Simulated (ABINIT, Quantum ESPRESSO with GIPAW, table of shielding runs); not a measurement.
# Shieldings in HfO2 in space group Fm-3m from a nuclear dipole's orbital moment, part 2 of 2

Aim: the absolute shielding of each site of HfO2 in space group Fm-3m by linear response (GIPAW) and by the converse method, at several levels, with their costs.

ABINIT 10.8.3 and Quantum ESPRESSO with GIPAW.

So far: Starting point; GIPAW: ground state; GIPAW: response.

## (4) Converse method: dipole on Hf1; PBE, zora 0, 22 Ha, 4×4×4 (4 shifts)

Level of this step: DFT, PBE, plane-wave PAW (JTH 2.0), scalar-relativistic datasets, non-relativistic dipole terms (zora 0), shielding from the orbital moment that a nuclear dipole induces (ABINIT).

A nuclear dipole of one atomic unit is put on one atom. The ground state with the dipole is followed by the k-derivatives of the wave functions, and the induced orbital moment, with its sign turned, is the shielding tensor applied to the dipole's direction; the site's symmetry gives the rest. The dipole breaks time reversal, so the whole zone is sampled. JTH 2.0 datasets hold the cores' Lamb term.

The input, run.abi:

```
ndtset 2
acell 3*1.0 Angstrom
rprim
  0.00000000 2.55750000 2.55750000
  2.55750000 0.00000000 2.55750000
  2.55750000 2.55750000 0.00000000
natom 3
ntypat 2
znucl 72 8
typat 1 2 2
xred
  0.00000000 0.00000000 0.00000000
  0.75000000 0.75000000 0.75000000
  0.25000000 0.25000000 0.25000000
pseudos "Hf_PBE_JTH.xml, O_PBE_JTH.xml"
ecut 22
pawecutdg 44
pawovlp -1
kptopt 3
ngkpt 4 4 4
nshiftk 4
shiftk 0.5 0.5 0.5  0.5 0 0  0 0.5 0  0 0 0.5
nband 12
occopt 1
nsym 1
symmorphi 0
istwfk *1
chkprim 0
chksymbreak 0
chksymtnons 0
optforces 0
optstress 0
pawcpxocc 2
usexcnhat 0
paral_atom 0
paral_kgb 0
prtden 0
prteig 0
prtebands 0
prtgsr 0
natnd 1
iatnd 1
atndlist 1 0 0
tolvrs1 1d-11
nstep1 50
rfddk2 1
rfdir2 1 1 1
iscf2 -3
getwfk2 -1
orbmag2 2
tolwfr2 1d-18
nstep2 30
prtwf2 0
```

The run is started by

```
$ abinit run.abi > log
```

Numbers of over 12 decimals in the logs are rounded to 6 here.

The program printed:

```text
DATASET    1 : space group P1 (#  1); Bravais aP (primitive triclinic)
[...]
Values of the parameters that define the memory need for DATASET  1.
     intxc =       0    ionmov =       0      iscf =      17    lmnmax =      18
     lnmax =       6     mgfft =      30  mpssoang =       3    mqgrid =    3001
     natom =       3  nloc_mem =       2    nspden =       1   nspinor =       1
    nsppol =       1      nsym =       1    n1xccc =       1    ntypat =       2
    occopt =       1   xclevel =       2
       mpw =        1125          nfft =       27000          nkpt =         256
 PAW method is used; the additional fine FFT grid is defined by:
   mgfftf=        45    nfftf =     91125
[...]
DATASET    2 : space group P1 (#  1); Bravais aP (primitive triclinic)
[...]
Values of the parameters that define the memory need for DATASET  2 (RF).
     intxc =       0      iscf =      -3    lmnmax =      18     lnmax =       6
     mgfft =      30  mpssoang =       3    mqgrid =    3001     natom =       3
  nloc_mem =       2    nspden =       1   nspinor =       1    nsppol =       1
      nsym =       1    n1xccc =       1    ntypat =       2    occopt =       1
   xclevel =       2
      nfft =       27000          nkpt =         256
[...]
acell      1.8897261259E+00  1.8897261259E+00  1.8897261259E+00 Bohr
              amu      1.78490000E+02  1.59994000E+01
         atndlist      1.0000000000E+00  0.0000000000E+00  0.0000000000E+00
[...]
ecut      2.20000000E+01 Hartree
           getwfk1          0
           getwfk2         -1
            iatnd        1    0    0
             iscf1         17
             iscf2         -3
              ixc     -101130
           jdtset        1    2
     [kpt list left out]
           kptopt           3
         kptrlatt        4   -4    4     -4    4    4     -4   -4    4
[...]
natnd           1
            natom           3
            nband          12
           ndtset           2
            ngfft          30      30      30
          ngfftdg          45      45      45
             nkpt         256
            nstep1         50
            nstep2         30
             nsym           1
           ntypat           2
        nucdipmom      1.0000000000E+00  0.0000000000E+00  0.0000000000E+00
[...]
occ      2.000000  2.000000  2.000000  2.000000  2.000000  2.000000
[...]
optforces           0
        optstress           0
           orbmag1          0
           orbmag2          2
        pawcpxocc           2
        pawecutdg      4.40000000E+01 Hartree
          pawovlp     -1.0000000000E+00
[...]
rfddk1          0
            rfddk2          1
            rprim      0.0000000000E+00  2.5575000000E+00  2.5575000000E+00
[...]
shiftk      5.00000000E-01  5.00000000E-01  5.00000000E-01
          spgroup           1
        symmorphi           0
           tolvrs1     1.00000000E-11
           tolvrs2     0.00000000E+00
           tolwfr1     0.00000000E+00
           tolwfr2     1.00000000E-18
            typat      1  2  2
        usexcnhat           0
           useylm           1
     [wtk list left out]
[...]
xred      0.0000000000E+00  0.0000000000E+00  0.0000000000E+00
[...]
znucl       72.00000    8.00000
[...]
dimensions: {natom: 3, nkpt: 256, mband: 12, nsppol: 1, nspinor: 1, nspden: 1, mpw: 1125, }
cutoff_energies: {ecut:  22.0, pawecutdg:  44.0, }
electrons: {nelect:   2.40000000E+01, charge:   0.00000000E+00, occopt:   1.00000000E+00, tsmear:   1.00000000E-02, }
[...]
Unit cell volume ucvol=  2.2577379E+02 bohr^3
[...]
Coarse grid specifications (used for wave-functions):
[...]
Fine grid specifications (used for densities):
[...]
2.44829958E+03                                ecore*ucvol(ha*bohr**3)
[...]
solver: {iscf: 17, nstep: 50, nline: 4, wfoptalg: 10, }
tolerances: {tolvrs: 1.00E-11, }
[...]
ETOT  1  -80.863841853258    -8.086E+01 1.393E+00 2.640E+00
 ETOT  2  -82.691959981740    -1.828E+00 2.088E-01 6.005E+01
 ETOT  3  -82.725375245603    -3.342E-02 1.950E-02 7.525E+01
 ETOT  4  -82.638490989081     8.688E-02 4.481E-03 3.569E+01
 ETOT  5  -82.547437642253     9.105E-02 1.257E-02 3.380E-01
 ETOT  6  -82.560440487899    -1.300E-02 5.576E-04 1.024E+00
 ETOT  7  -82.559104020106     1.336E-03 8.572E-05 1.274E-01
 ETOT  8  -82.558967677073     1.363E-04 6.598E-05 1.510E-02
 ETOT  9  -82.559007989407    -4.031E-05 3.580E-06 7.665E-03
 ETOT 10  -82.559015442615    -7.453E-06 1.379E-06 1.394E-02
 ETOT 11  -82.558993943598     2.150E-05 9.000E-07 2.016E-03
 ETOT 12  -82.558992608358     1.335E-06 2.420E-07 5.144E-05
 ETOT 13  -82.558992940941    -3.326E-07 1.104E-08 4.792E-06
 ETOT 14  -82.558992989566    -4.862E-08 8.113E-10 9.050E-07
 ETOT 15  -82.558993002312    -1.275E-08 5.795E-11 2.775E-07
 ETOT 16  -82.558993002315    -3.070E-12 4.250E-11 2.155E-08
[...]
f-sum rule ratio=    7.4884171652E-01
 Expectation of eigenvalue derivatives (hartree) for nkpt= 256  k points:
  (in case of degenerate eigenvalues, averaged derivative)
 [levels by k-point left out]

 Nine components of 2nd-order total energy (hartree) are
 1,2,3: 0th-order hamiltonian combined with 1st-order wavefunctions
     kin0=   5.54589970E+01 eigvalue=   1.17609793E+01  local=  -2.43956667E+01  nclr dpl0=  -2.08569625E-07
 4,5,6: 1st-order hamiltonian combined with 1st and 0th-order wfs
     kin1=  -4.55641474E+01  Hartree=   0.00000000E+00     xc=   0.00000000E+00  nclr dpl1=  -1.95480419E-10
 7,8,9: eventually, occupation + non-local contributions
    edocc=   0.00000000E+00     enl0=  -1.50239363E+01   enl1=  -2.04003588E+01
 10: eventually, PAW "on-site" Hxc contribution: epaw1=   0.00000000E+00
 1-10 gives the relaxation energy (to be shifted if some occ is /=2.0)
   erelax=  -3.81641330E+01
 11 Contribution from 1st-order change of wavefunctions overlap
 eovl1 =  -5.18187989E+00
  No Ewald or frozen-wf contrib.: the relaxation energy is the total one
 2DEtotal=   -0.3816413304E+02 Ha. Also 2DEtotal=   -0.103849896490E+04 eV
    (  non-var. 2DEtotal :   -3.8164132964E+01 Ha)
[...]
symkpt : not enough symmetry to change the number of k points.

 Initialisation of the first-order wave-functions :
  ireadwf=   0
[...]
solver: {iscf: -3, nstep: 30, nline: 4, wfoptalg: 10, }
tolerances: {tolwfr: 1.00E-18, }
[...]
At SCF step   15   max residual=  1.00E-18 < tolwfr=  1.00E-18 =>converged.
[...]
----iterations are completed or convergence reached----
[...]
f-sum rule ratio=    7.4884171661E-01
 Expectation of eigenvalue derivatives (hartree) for nkpt= 256  k points:
  (in case of degenerate eigenvalues, averaged derivative)
 [levels by k-point left out]

 Nine components of 2nd-order total energy (hartree) are
 1,2,3: 0th-order hamiltonian combined with 1st-order wavefunctions
     kin0=   5.54589971E+01 eigvalue=   1.17609793E+01  local=  -2.43956667E+01  nclr dpl0=  -2.08569592E-07
 4,5,6: 1st-order hamiltonian combined with 1st and 0th-order wfs
     kin1=  -4.55641474E+01  Hartree=   0.00000000E+00     xc=   0.00000000E+00  nclr dpl1=  -1.95482568E-10
 7,8,9: eventually, occupation + non-local contributions
    edocc=   0.00000000E+00     enl0=  -1.50239363E+01   enl1=  -2.04003588E+01
 10: eventually, PAW "on-site" Hxc contribution: epaw1=   0.00000000E+00
 1-10 gives the relaxation energy (to be shifted if some occ is /=2.0)
   erelax=  -3.81641330E+01
 11 Contribution from 1st-order change of wavefunctions overlap
 eovl1 =  -5.18187989E+00
  No Ewald or frozen-wf contrib.: the relaxation energy is the total one
 2DEtotal=   -0.3816413305E+02 Ha. Also 2DEtotal=   -0.103849896505E+04 eV
    (  non-var. 2DEtotal :   -3.8164132970E+01 Ha)
[...]
symkpt : not enough symmetry to change the number of k points.

 Initialisation of the first-order wave-functions :
  ireadwf=   0
[...]
solver: {iscf: -3, nstep: 30, nline: 4, wfoptalg: 10, }
tolerances: {tolwfr: 1.00E-18, }
[...]
ETOT  6  -38.164133040243     -1.998E-08 4.570E-09 0.000E+00
 ETOT  7  -38.164133041046     -8.028E-10 3.338E-10 0.000E+00
 ETOT  8  -38.164133041081     -3.503E-11 1.804E-11 0.000E+00
 ETOT  9  -38.164133041083     -1.670E-12 1.347E-12 0.000E+00
 ETOT 10  -38.164133041083     -9.948E-14 7.280E-14 0.000E+00
 ETOT 11  -38.164133041083      9.237E-14 5.531E-15 0.000E+00
 ETOT 12  -38.164133041083     -2.842E-14 2.970E-16 0.000E+00
 ETOT 13  -38.164133041083     -7.105E-15 2.286E-17 0.000E+00
 ETOT 14  -38.164133041083     -7.105E-15 1.220E-18 0.000E+00
 ETOT 15  -38.164133041083      0.000E+00 9.997E-19 0.000E+00

 At SCF step   15   max residual=  1.00E-18 < tolwfr=  1.00E-18 =>converged.
[...]
----iterations are completed or convergence reached----
[...]
f-sum rule ratio=    7.4884171651E-01
 Expectation of eigenvalue derivatives (hartree) for nkpt= 256  k points:
  (in case of degenerate eigenvalues, averaged derivative)
 [levels by k-point left out]

 Nine components of 2nd-order total energy (hartree) are
 1,2,3: 0th-order hamiltonian combined with 1st-order wavefunctions
     kin0=   5.54589970E+01 eigvalue=   1.17609793E+01  local=  -2.43956667E+01  nclr dpl0=  -2.08569589E-07
 4,5,6: 1st-order hamiltonian combined with 1st and 0th-order wfs
     kin1=  -4.55641474E+01  Hartree=   0.00000000E+00     xc=   0.00000000E+00  nclr dpl1=  -1.95479126E-10
 7,8,9: eventually, occupation + non-local contributions
    edocc=   0.00000000E+00     enl0=  -1.50239363E+01   enl1=  -2.04003588E+01
 10: eventually, PAW "on-site" Hxc contribution: epaw1=   0.00000000E+00
 1-10 gives the relaxation energy (to be shifted if some occ is /=2.0)
   erelax=  -3.81641330E+01
 11 Contribution from 1st-order change of wavefunctions overlap
 eovl1 =  -5.18187989E+00
  No Ewald or frozen-wf contrib.: the relaxation energy is the total one
 2DEtotal=   -0.3816413304E+02 Ha. Also 2DEtotal=   -0.103849896492E+04 eV
    (  non-var. 2DEtotal :   -3.8164132965E+01 Ha)
[...]
Orbital magnetic moment computed with DFPT derivative wavefunctions

 Orbital magnetic moment, Cartesian directions :
 -5.30766508E-03  2.99602281E-10 -1.86862622E-09

 Chern vector, Cartesian directions :
  1.56130890E-07  1.71701764E-12 -4.29306953E-13

 Orbital magnetic moment, term-by-term breakdown :
     rho(1) CC :   1.92512038E-03  2.55076733E-11 -1.77733126E-10
    rho(1) VV1 :  -1.98497078E-02 -5.26784667E-11 -3.23756656E-11
    rho(1) VV2 :  -9.02551147E-03  1.64042232E-09 -1.73435225E-09
     rho(0) NL :   2.61182165E-02 -6.74913128E-10  2.38881593E-10
   <L_R> terms :   4.62020079E-03 -6.38739524E-10 -1.63043404E-10
 <A0.An> terms :  -1.02334543E-04  3.40921375E-15 -3.36729789E-15
    Lamb terms :  -8.99364886E-03  0.00000000E+00  0.00000000E+00
 Chern vector, term-by-term breakdown :
  Ch CC :  -3.69883455E-05  1.51773755E-12 -8.38300928E-13
 Ch vv1 :   3.71444764E-05  1.99281419E-13  4.08992648E-13
 Ch vv2 :   3.21025487E-19 -1.32164449E-18  1.32607994E-18
[...]
---- first-order wavefunction calculations are completed ----

 respfn : d/dk was computed, but no 2DTE, so no DDB output.

== END DATASET(S) ==

[key lines of the parts left out:]
Total energy DC (eV): -4.14408564470536E+05
```

Along the dipole the shielding is 5307.7 ppm. The Chern vector, which should vanish, has length 1.6e-07.

## (5) Converse method: dipole on Hf1; PBE, zora 0, 22 Ha, 3×3×3 (4 shifts)

Against the first converse run the mesh is changed, to see how fast the orbital moment converges.

Edit run.abi of step 4 so:

```diff
@@ -19,3 +19,3 @@
 kptopt 3
-ngkpt 4 4 4
+ngkpt 3 3 3
 nshiftk 4
```

The run is started by

```
$ abinit run.abi > log
```

The program printed:

```text
[... set-up and SCF cycles left out ...]

 Orbital magnetic moment computed with DFPT derivative wavefunctions

 Orbital magnetic moment, Cartesian directions :
 -5.30305068E-03 -2.91374015E-09 -3.25279381E-09

 Chern vector, Cartesian directions :
  7.10733859E-07 -1.36057834E-12 -3.08655522E-12

 Orbital magnetic moment, term-by-term breakdown :
     rho(1) CC :   1.85277577E-03 -2.34533516E-10  4.44882887E-10
    rho(1) VV1 :  -1.97739392E-02  3.49395500E-10 -1.66732512E-10
    rho(1) VV2 :  -9.02579876E-03 -1.60182915E-09 -7.26964522E-10
     rho(0) NL :   2.61195799E-02 -4.25748628E-10 -2.48444285E-10
   <L_R> terms :   4.62031511E-03 -1.00101501E-09 -2.55552212E-09
 <A0.An> terms :  -1.02334673E-04 -9.34753731E-15 -1.32646857E-14
    Lamb terms :  -8.99364886E-03  0.00000000E+00  0.00000000E+00
 Chern vector, term-by-term breakdown :
  Ch CC :  -3.64715142E-05  3.36069193E-13 -3.88584860E-12
 Ch vv1 :   3.71822481E-05 -1.69664877E-12  7.99294705E-13
 Ch vv2 :  -1.62630326E-19  1.23647923E-18 -1.32651883E-18
[...]
---- first-order wavefunction calculations are completed ----

 respfn : d/dk was computed, but no 2DTE, so no DDB output.

== END DATASET(S) ==
```

Along the dipole the shielding is 5303.1 ppm. The Chern vector, which should vanish, has length 7.1e-07. In mesh series on salts like this, lengths over 2.5e-7 went with errors from several ppm on light ions to many hundreds on heavy ones, so the run counts as not converged.

## (6) Converse method: dipole on Hf1; PBE, zora 3, 22 Ha, 3×3×3 (4 shifts)

Against a zora 0 run on the same mesh, two-component wave functions with spin-orbit coupling and the ZORA dipole terms are switched on, to see what they add.

Edit run.abi of step 5 so:

```diff
@@ -22,4 +22,6 @@
 shiftk 0.5 0.5 0.5  0.5 0 0  0 0.5 0  0 0 0.5
-nband 12
+nband 24
 occopt 1
+zora 3
+nspinor 2
 nsym 1
```

The run is started by

```
$ abinit run.abi > log
```

The program printed:

```text
[... set-up and SCF cycles left out ...]

 Orbital magnetic moment computed with DFPT derivative wavefunctions

 Orbital magnetic moment, Cartesian directions :
 -5.45268927E-03 -2.66927137E-09  1.89851412E-09

 Chern vector, Cartesian directions :
  1.64106288E-06  6.49736669E-12  4.04995920E-12

 Orbital magnetic moment, term-by-term breakdown :
     rho(1) CC :   2.02330954E-05 -2.87857897E-10 -5.03612463E-10
    rho(1) VV1 :  -6.83243301E-03 -3.43463419E-10 -2.44443687E-10
    rho(1) VV2 :  -8.31337203E-03 -7.87794729E-10  2.38796837E-09
     rho(0) NL :   1.48243912E-02 -1.56378357E-09  1.38658280E-09
   <L_R> terms :   3.94433075E-03  3.13621617E-10 -1.12798388E-09
 <A0.An> terms :  -1.02190464E-04  6.62287330E-15  2.98675109E-15
    Lamb terms :  -8.99364886E-03  0.00000000E+00  0.00000000E+00
 Chern vector, term-by-term breakdown :
  Ch CC :  -1.11415597E-05  4.91215594E-12  3.08938961E-12
 Ch vv1 :   1.27826226E-05  1.58521093E-12  9.60569368E-13
 Ch vv2 :  -1.80418018E-19 -1.75637593E-19  2.17517554E-19
[...]
---- first-order wavefunction calculations are completed ----

 respfn : d/dk was computed, but no 2DTE, so no DDB output.

== END DATASET(S) ==
```

Along the dipole the shielding is 5452.7 ppm. The Chern vector, which should vanish, has length 1.6e-06. In mesh series on salts like this, lengths over 2.5e-7 went with errors from several ppm on light ions to many hundreds on heavy ones, so the run counts as not converged.

## (7) All levels side by side

The runs with the dipole on the other atom differ from those above in iatnd alone.

| level | dipole on | shielding along it (ppm) | Chern vector |
| --- | --- | --- | --- |
| PBE, zora 0, 22 Ha, 4×4×4 (4 shifts) | Hf1 | 5307.7 | 1.6e-07 |
| PBE, zora 0, 22 Ha, 4×4×4 (4 shifts) | O2 | -129.9 | 3.5e-08 |
| PBE, zora 0, 22 Ha, 3×3×3 (4 shifts) | Hf1 | 5303.1 | 7.1e-07 |
| PBE, zora 0, 22 Ha, 3×3×3 (4 shifts) | O2 | -124.3 | 2.0e-07 |
| PBE, zora 3, 22 Ha, 3×3×3 (4 shifts) | Hf1 | 5452.7 | 1.6e-06 |
| PBE, zora 3, 22 Ha, 3×3×3 (4 shifts) | O2 | -112.8 | 2.0e-07 |

Isotropic shieldings in ppm, all without the macroscopic shape term. Core time is summed over the runs of a row, on shared hosts.

| method | functional | relativity | cutoff | mesh | core time | σ Hf1 | σ O2 |
| --- | --- | --- | --- | --- | --- | --- | --- |
| GIPAW | PBE | scalar | 55 Ry | 8×8×8 | 19 min | 5330.1 | -131.5 |
| converse | PBE | zora 0 | 22 Ha | 4×4×4, 4 shifts | – | 5307.7 | -129.9 |
| converse (too coarse for a site) | PBE | zora 0 | 22 Ha | 3×3×3, 4 shifts | – | 5303.1 | -124.3 |
| converse (too coarse for a site) | PBE | zora 3 | 22 Ha | 3×3×3, 4 shifts | – | 5452.7 | -112.8 |

## (8) Outcome

| Item | Value |
| --- | --- |
| σ_iso of 177Hf (Hf1), GIPAW | 5330.1 ppm |
| σ_iso of 177Hf (Hf1), converse, zora 0 | 5307.7 ppm |
| σ_iso of 17O (O2), GIPAW | -131.5 ppm |
| σ_iso of 17O (O2), converse, zora 0 | -129.9 ppm |

Without spin-orbit coupling the converse values lie -22.4 ppm (Hf1) and +1.6 ppm (O2) from GIPAW's. From mesh 3×3×3, 4 shifts to 4×4×4, 4 shifts the converse values move by +4.6 ppm (Hf1) and -5.6 ppm (O2). Going from zora 0 to zora 3 on the same mesh moves Hf1 by +149.6 ppm and O2 by +11.5 ppm. These runs aren't converged for every site and their mesh errors needn't cancel: the change is no larger than three times the last mesh step on O2, so there it can't be told from mesh error. That step holds the scalar ZORA dipole terms as well as spin-orbit coupling, for the valence alone: the frozen cores keep their Lamb term, so their own relativistic and spin response, hundreds to thousands of ppm on an atom as heavy as Hf, is missing. The spin response has no exchange-correlation kernel (nspden 1). This build of gipaw.x prints that it isn't audited and that its numbers are no references by themselves. GIPAW's mesh and the cutoffs were not varied. Atoms are fixed at the given structure, with no thermal motion. The shape term of a sphere, left out, would add about 5 ppm to every shielding, by GIPAW's valence susceptibility.

[Banner, clock, file and dataset-listing lines were taken out of the logs.]

[Logs are printed without paths, hosts, clocks, repeated set-up lines and the standing remarks that a program may print on its own settings, such as how far it seeks lower states.]

[Hosts, paths, dates, database ids (printed as entryN), source tags and the programs' standing remarks are cut or masked in the printed files.]

[This study's Quantum ESPRESSO runs used a patched development version (8.0dev).]
